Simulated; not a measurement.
**Si (Fd-3m): C_Si, q = 0**

Wanted: the geometry of C_Si at charge 0 in Si (Fd-3m), and the states that it brings. We take a cell of 64 host atoms with 1 Si taken out and 1 C put in.

Method: plane-wave PAW DFT, PBE; relaxation and single points of a defect supercell.

### Step 1. Starting point

The cell holds 64 atoms: 63 Si and 1 C. Its edges and angles: a = 10.939 Å, b = 10.939 Å, c = 10.939 Å, α = 90.0°, β = 90.0°, γ = 90.0°. It derives from Si (space group Fd-3m). Nearest the centre at fractional (0.500, 0.500, 0.500): C57 at 0.00 Å, Si23 at 2.37 Å, Si38 at 2.37 Å, Si16 at 2.37 Å, Si61 at 2.37 Å, Si60 at 3.87 Å, Si19 at 3.87 Å, Si12 at 3.87 Å.

Structure file:

```xyz
64
Lattice="10.9391 0.0000 0.0000 0.0000 10.9391 0.0000 0.0000 0.0000 10.9391" Properties=species:S:1:pos:R:3 pbc="T T T"
Si    0.0000    0.0000    0.0000
Si    0.0000    2.7348    2.7348
Si    2.7348    0.0000    2.7348
Si    2.7348    2.7348    0.0000
Si    1.3674    1.3674    1.3674
Si    1.3674    4.1022    4.1022
Si    4.1022    1.3674    4.1022
Si    4.1022    4.1022    1.3674
Si    0.0000    0.0000    5.4695
Si    0.0000    2.7348    8.2043
Si    2.7348    0.0000    8.2043
Si    2.7348    2.7348    5.4695
Si    1.3674    1.3674    6.8369
Si    1.3674    4.1022    9.5717
Si    4.1022    1.3674    9.5717
Si    4.1022    4.1022    6.8369
Si    0.0000    5.4695    0.0000
Si    0.0000    8.2043    2.7348
Si    2.7348    5.4695    2.7348
Si    2.7348    8.2043    0.0000
Si    1.3674    6.8369    1.3674
Si    1.3674    9.5717    4.1022
Si    4.1022    6.8369    4.1022
Si    4.1022    9.5717    1.3674
Si    0.0000    5.4695    5.4695
Si    0.0000    8.2043    8.2043
Si    2.7348    5.4695    8.2043
Si    2.7348    8.2043    5.4695
Si    1.3674    6.8369    6.8369
Si    1.3674    9.5717    9.5717
Si    4.1022    6.8369    9.5717
Si    4.1022    9.5717    6.8369
Si    5.4695    0.0000    0.0000
Si    5.4695    2.7348    2.7348
Si    8.2043    0.0000    2.7348
Si    8.2043    2.7348    0.0000
Si    6.8369    1.3674    1.3674
Si    6.8369    4.1022    4.1022
Si    9.5717    1.3674    4.1022
Si    9.5717    4.1022    1.3674
Si    5.4695    0.0000    5.4695
Si    5.4695    2.7348    8.2043
Si    8.2043    0.0000    8.2043
Si    8.2043    2.7348    5.4695
Si    6.8369    1.3674    6.8369
Si    6.8369    4.1022    9.5717
Si    9.5717    1.3674    9.5717
Si    9.5717    4.1022    6.8369
Si    5.4695    5.4695    0.0000
Si    5.4695    8.2043    2.7348
Si    8.2043    5.4695    2.7348
Si    8.2043    8.2043    0.0000
Si    6.8369    6.8369    1.3674
Si    6.8369    9.5717    4.1022
Si    9.5717    6.8369    4.1022
Si    9.5717    9.5717    1.3674
C     5.4695    5.4695    5.4695
Si    5.4695    8.2043    8.2043
Si    8.2043    5.4695    8.2043
Si    8.2043    8.2043    5.4695
Si    6.8369    6.8369    6.8369
Si    6.8369    9.5717    9.5717
Si    9.5717    6.8369    9.5717
Si    9.5717    9.5717    6.8369
```

The host's dielectric constants go in as inputs: 12.98 for the electrons alone, 12.98 with the ions, from a response run on this crystal (DFPT, PBE) at that run's own cell.

The cell's shortest repeat is 10.9 Å.

### Step 2. Relaxing the atoms, PBE

Random displacements of about 0.03 Å break the site symmetry at the start, so that the relaxation can reach a distorted minimum if there is one. Forces are taken at the zone centre alone.

Contents of q0.relax_smeared/input.yaml:

```yaml
crystal:
  lattice:
    - [5.46954298, 0.0, 0.0]
    - [0.0, 5.46954298, 0.0]
    - [0.0, 0.0, 5.46954298]
  atoms:
    - { symbol: Si, position: [0.0, 0.0, 0.0] }
    - { symbol: Si, position: [0.0, 0.5, 0.5] }
    - { symbol: Si, position: [0.5, 0.0, 0.5] }
    - { symbol: Si, position: [0.5, 0.5, 0.0] }
    - { symbol: Si, position: [0.25, 0.25, 0.25] }
    - { symbol: Si, position: [0.25, 0.75, 0.75] }
    - { symbol: Si, position: [0.75, 0.25, 0.75] }
    - { symbol: Si, position: [0.75, 0.75, 0.25] }
  supercell: [2, 2, 2]
  defects: [{ substitution: { at: 56, symbol: C } }]
basis:
  ecutwfc: 420
  xc_grid: 2
hamiltonian:
  xc: pbe
  pseudopotentials: { kind: paw, paw: { folder: soft_1 } }
kpoints:
  mp_grid: { grid: [1, 1, 1] }
scf:
  occupations: { method: fermi_dirac, width: 0.01 }
  max_iter: 60
output:
  forces: true
  charged_corrections: { epsilon: 12.98, static_epsilon: 12.98 }
relax:
  f_tol: 0.008
  max_steps: 80
  random_displacement: { amplitude: 0.03, seed: 5 }
checkpoint:
  write: "../q0.relax_smeared.run"
  compress: false
  write_wavefunctions: true
  write_every: 100000
```

Launch:

```sh
$ dft run input.yaml --threads 4 --pin off --max-ram 7536MiB --backend cpu --events-out ev --progress --plain --runs-dir out
```

Numbers of over 12 decimals in the logs are rounded to 6 here.

The program printed:

```text
[... repeated set-up lines and file paths are left out, and long positions are rounded to six places ...]
Engine: dft, aarch64-unknown-linux-gnu
Pseudopotentials: kind: paw
Pseudopotential: Si, paw, valence charge 4, recommended cutoff 420 eV (normal), soft_1/Si.paw
Pseudopotential: C, paw, valence charge 4, recommended cutoff 420 eV (normal), soft_1/C.paw
Functional definition: PBE
  parameter kappa = 0.804
  parameter beta = 0.066725
  exchange = pbe_x(kappa = kappa, mu = beta*pi^2/3)
  correlation = pbe_c(beta = beta)
Crystal: 64 atoms, lattice volume = 1309.010 Å³
Basis set: ecut = 420 eV, 25677 PW (Γ), exchange–correlation on 150×150×150 points (8 copies of the dense FFT grid, shifted against one another)
Bands: 192, of which v1, the nominal top of the filled ones, is band 128 counted from 1 (127 counted from 0)
Symmetry: 1 space group operations
k-points: 1
Non-local potential: Si, projectors of the file, l = 0: 2, l = 1: 2, l = 2: 1
Non-local potential: C, projectors of the file, l = 0: 2, l = 1: 2, l = 2: 1
PAW form: soft (Blöchl's): semilocal exchange-correlation on the pseudo side does not see the compensation charge
PAW one-centre angular grid: Si, 110 points (default); XC on 64 Gauss nodes
PAW one-centre angular grid: C, 110 points (default); XC on 64 Gauss nodes
Initial density: superposition of atomic densities (chi_scale 0.1, normalization cell, long waves kept (reshape's long-wave potential 0.19 eV rms))
Initial wavefunctions: pseudopotential atomic-orbital guess
Functional: x = pbe(κ = 0.804, μ = 0.219515), c = pbe(β = 0.066725)
SCF iter   1: F=—  HF=-40303.198837 eV  |F-HF|=—  |Δ(HF+E_count)|=         —  Δρ=4.74e-2  dr2=2.92e1  ethr=3.10e-3  ⟨swp⟩=7.0  Hψ=961  notcnv=0  defer=24
preconditioner: auto → Resta (q_TF=auto, 2.079 Å⁻¹)  ε∞=5.2  [insulator: Δε(μ)=0.767 eV  Ē_g=7.992 eV  σ=0.010 eV  W_gap=1.00  n_scr=202 (ndim 8)  ℏωp=16.4 eV  f_vac=0.000  D(μ)=0.00/eV (n_scr^D=0)  ε∞_Penn≈5.2]
SCF iter   2: F=—  HF=-40298.783074 eV  |F-HF|=—  |Δ(HF+E_count)|=    4.42e0  Δρ=2.77e-2  dr2=1.03e1  ethr=3.10e-3  ⟨swp⟩=1.0  Hψ=221  notcnv=0  defer=49
SCF iter   3: F=—  HF=-40296.585430 eV  |F-HF|=—  |Δ(HF+E_count)|=    2.20e0  Δρ=2.63e-3  dr2=1.12e-1  ethr=3.10e-3  ⟨swp⟩=3.0  Hψ=271  notcnv=0  defer=49
SCF iter   4: F=—  HF=-40296.698442 eV  |F-HF|=—  |Δ(HF+E_count)|=   1.13e-1  Δρ=5.81e-4  dr2=9.71e-3  ethr=4.39e-5  ⟨swp⟩=3.0  Hψ=361  notcnv=0  defer=57
SCF iter   5: F=—  HF=-40296.707612 eV  |F-HF|=—  |Δ(HF+E_count)|=   9.17e-3  Δρ=1.81e-4  dr2=7.58e-4  ethr=3.79e-6  ⟨swp⟩=3.0  Hψ=273  notcnv=0  defer=57
SCF iter   6: F=—  HF=-40296.707410 eV  |F-HF|=—  |Δ(HF+E_count)|=   2.02e-4  Δρ=2.76e-5  dr2=6.84e-6  ethr=2.96e-7  ⟨swp⟩=2.0  Hψ=263  notcnv=0  defer=57
SCF iter   7: F=-40296.707439 eV  HF=-40296.707439 eV  |F-HF|=3.72e-7  |Δ(HF+E_count)|=   2.86e-5  Δρ=4.35e-6  dr2=3.75e-7  ethr=6.25e-10  ⟨swp⟩=5.0  Hψ=611  notcnv=0
SCF 1 converged in 7 iterations: F = -40296.707439 eV  dr2 = 3.75e-7
  greatest PAW one-centre occupation: 0.640 electrons in one spin orbital (limit 2), on the C atom at site 56 (counted from 0), in its partial waves of l = 0
relax step   1: F+E_penalty+E_count = -40296.70743938 eV  Δ(F+E_penalty+E_count) = +0.000e0 eV  max|allowed force component| = 1.723e0 eV/Å  Δτ_max = 0.0000 Å  (7 SCF iters, dr2 threshold 1.60e-6 eV, accepted)
[... the SCF cycles and remarks between the steps are left out from here to the last step ...]
relax step   2: F+E_penalty+E_count = -40298.42331880 eV  Δ(F+E_penalty+E_count) = -1.716e0 eV  max|allowed force component| = 7.750e-1 eV/Å  Δτ_max = 0.1949 Å  (6 SCF iters, dr2 threshold 1.00e-4 eV, accepted)
relax step   3: F+E_penalty+E_count = -40298.76717000 eV  Δ(F+E_penalty+E_count) = -3.439e-1 eV  max|allowed force component| = 4.419e-1 eV/Å  Δτ_max = 0.0804 Å  (5 SCF iters, dr2 threshold 3.75e-5 eV, accepted)
relax step   4: F+E_penalty+E_count = -40298.85899479 eV  Δ(F+E_penalty+E_count) = -9.182e-2 eV  max|allowed force component| = 1.932e-1 eV/Å  Δτ_max = 0.0941 Å  (5 SCF iters, dr2 threshold 3.95e-5 eV, accepted)
relax step   5: F+E_penalty+E_count = -40298.87181098 eV  Δ(F+E_penalty+E_count) = -1.282e-2 eV  max|allowed force component| = 7.393e-3 eV/Å  Δτ_max = 0.0211 Å  (4 SCF iters, dr2 threshold 7.13e-6 eV, accepted)
iter 1 solved again at ethr=2.09e-9 eV; its pass at ethr=3.10e-3 eV (dr2=5.35e-6 eV) is discarded
SCF iter   1: F=—  HF=-40298.871749 eV  |F-HF|=—  |Δ(HF+E_count)|=         —  Δρ=1.73e-5  dr2=5.37e-6  ethr=2.09e-9  ⟨swp⟩=1.0  Hψ=534  notcnv=0  defer=57
SCF iter   2: F=—  HF=-40298.871812 eV  |F-HF|=—  |Δ(HF+E_count)|=   6.27e-5  Δρ=9.88e-6  dr2=1.74e-6  ethr=2.09e-9  ⟨swp⟩=2.0  Hψ=263  notcnv=0  defer=57
SCF iter   3: F=—  HF=-40298.871812 eV  |F-HF|=—  |Δ(HF+E_count)|=   8.11e-7  Δρ=4.57e-6  dr2=4.98e-7  ethr=6.79e-10  ⟨swp⟩=2.0  Hψ=263  notcnv=0  defer=57
SCF iter   4: F=-40298.871812 eV  HF=-40298.871812 eV  |F-HF|=4.01e-9  |Δ(HF+E_count)|=   7.65e-8  Δρ=1.12e-6  dr2=2.33e-8  ethr=2.50e-11  ⟨swp⟩=3.0  Hψ=658  notcnv=0
SCF 6 converged in 4 iterations: F = -40298.871812 eV  dr2 = 2.33e-8
relax step   6: F+E_penalty+E_count = -40298.87181249 eV  Δ(F+E_penalty+E_count) = -1.508e-6 eV  max|allowed force component| = 7.389e-3 eV/Å  Δτ_max = 0.0000 Å  (4 SCF iters, accepted)
NSCF: frozen V_eff on 1 k-points
the band table was solved once a step of the walk had ended and its energy, with any forces and stress, was formed, with the checks that follow a solve (1155 applications of the Hamiltonian). They found nothing against the state; [...]
SCF converged after 4 iterations
Free energy (F): -40298.871812 eV
Harris-Foulkes:  -40298.871812 eV  (|F-HF|=4.01e-9)
Internal energy: -40298.871812 eV  (E = F + TS)
E sigma→0 (E₀):  -40298.871812 eV
Fermi energy:    6.281831 eV
--- Per-component energies (eV) ---
  E_band       = 251.159048
  E_kinetic    = 2629.639902
  E_local      = -1772.633350  (includes V_loc(G=0)·N_el)
  E_nonlocal   = 1443.301694
  E_hartree    = 551.526010
  E_xc         = -3584.846570
  E_vxc        = -3042.145397  (∫ρ·V_xc dr)
  E_paw        = -32330.255319  (= ΣΔE_a)
  E_vpaw       = -110.058807  (= ΣTr[D̂ρ^β])
  E_aug_tail   = 0.002335  (compensation charges beyond the density's cutoff)
  E_ewald      = -7235.606514
  E_smearing   = -0.000000  (= −TS)
  E_closure    = 0.000000  (closes the sum)
  Σ components = -40298.871812   (vs F -40298.871812, Δ=0.00e0)
--- Forces (eV/Å), atoms counted from 1 ---
  atom   1  Si    -0.00033309    -0.00147120    -0.00034040
  atom   2  Si    -0.00176578    -0.00290316     0.00089405
  [... 9 atoms left out ...]
  atom  12  Si    -0.00531380    -0.00424166     0.00125244
  [... 3 atoms left out ...]
  atom  16  Si     0.00006409    -0.00084681     0.00079457
  [... 2 atoms left out ...]
  atom  19  Si    -0.00388315    -0.00181845    -0.00386579
  [... 3 atoms left out ...]
  atom  23  Si    -0.00410866     0.00054131    -0.00538112
  [... 4 atoms left out ...]
  atom  28  Si    -0.00222252     0.00476103     0.00182131
  [... 9 atoms left out ...]
  atom  38  Si     0.00023429    -0.00208464     0.00223245
  [... 3 atoms left out ...]
  atom  42  Si    -0.00025734    -0.00383441     0.00431744
  [... 1 atom left out ...]
  atom  44  Si     0.00537270    -0.00537852    -0.00209445
  [... 12 atoms left out ...]
  atom  57  C      0.00011886    -0.00013909    -0.00023148
  [... 3 atoms left out ...]
  atom  61  Si     0.00260574     0.00106118     0.00081863
  [... 3 atoms left out ...]
  max |Σ_I F_I| component: 6.30e-6 eV/Å
--- Band table (eV) ---
  k-point 0: bands = ["-6.6478", "-5.6201", "-4.7313", "-4.7311", [... 184 left out ...] "10.5682", "10.5683", "10.6631", "10.6632"]
--- Relaxed structure (6 steps of the walk, 6 accepted, 0 SCFs on fresh bases) ---
  F+E_penalty+E_count = -40298.87181249 eV   max|allowed force component| = 7.389e-3 eV/Å
  atoms:
    - { symbol: Si, position: [0.000130, 2.2030083191579206e-5, -0.000260] }
    - { symbol: Si, position: [-0.000350, 0.250217, 0.249880] }
    [... 9 atoms left out ...]
    - { symbol: Si, position: [0.255978, 0.255863, 0.498996] }
    [... 3 atoms left out ...]
    - { symbol: Si, position: [0.392696, 0.392607, 0.607121] }
    [... 2 atoms left out ...]
    - { symbol: Si, position: [0.255962, 0.499373, 0.255586] }
    [... 3 atoms left out ...]
    - { symbol: Si, position: [0.392739, 0.607413, 0.392383] }
    [... 4 atoms left out ...]
    - { symbol: Si, position: [0.255945, 0.744158, 0.500409] }
    [... 9 atoms left out ...]
    - { symbol: Si, position: [0.607499, 0.392657, 0.392302] }
    [... 3 atoms left out ...]
    - { symbol: Si, position: [0.500792, 0.255867, 0.743893] }
    [... 1 atom left out ...]
    - { symbol: Si, position: [0.744233, 0.255918, 0.500454] }
    [... 12 atoms left out ...]
    - { symbol: C, position: [0.500106, 0.500017, 0.499742] }
    [... 3 atoms left out ...]
    - { symbol: Si, position: [0.607492, 0.607416, 0.607105] }
    [... 3 atoms left out ...]
```

Wall time 30 s (4 threads of Arm Neoverse V1, shared host); peak memory 1.1 GiB; 1.9 min of CPU time.

Step by step:

```tsv
step	energy less that of the first step (eV)	largest force component (eV/Å)
1	0.0000	1.7233
2	-1.7159	0.7750
3	-2.0597	0.4419
4	-2.1516	0.1932
5	-2.1644	0.0074
6	-2.1644	0.0074
```

The atoms that moved most (Å, from the sites as typed, ahead of the random displacement, the mean shift of all atoms taken out):

```tsv
atom	dx	dy	dz	length
Si23	0.193	-0.193	0.193	0.334
Si61	-0.193	-0.193	-0.193	0.334
Si38	-0.193	0.193	0.192	0.334
Si16	0.192	0.192	-0.193	0.333
Si44	-0.064	0.065	0.008	0.091
Si34	-0.008	0.064	0.064	0.091
Si60	-0.064	-0.064	-0.008	0.091
Si58	-0.007	-0.064	-0.064	0.091
```

The largest force component ends at 0.0074 eV/Å, within the tolerance of 0.008 eV/Å. The energy fell by 2.16 eV, counted from the randomly displaced start.

Neighbours of C57 at the end:

```tsv
atom	distance (Å)
Si23	2.034
Si61	2.035
Si38	2.035
Si16	2.035
Si44	3.776
Si59	3.777
Si58	3.777
Si60	3.777
Si34	3.777
Si12	3.777
Si19	3.777
Si42	3.777
Si28	3.777
Si50	3.777
Si27	3.777
Si51	3.777
```

[end of part 1 of 2]

[Logs are printed without paths, hosts, clocks, repeated set-up lines and the standing remarks that a program may print on its own settings, such as how far it seeks lower states.]

[Hosts, paths, dates, database ids (printed as entryN), source tags and the programs' standing remarks are cut or masked in the printed files.]

[A defect's name tells the site on which it was built; relaxed atoms can leave that site.]

[For some hosts the program warned that the k-mesh of the response run may be too coarse for force constants and the static dielectric constant; such warnings are not shown here.]
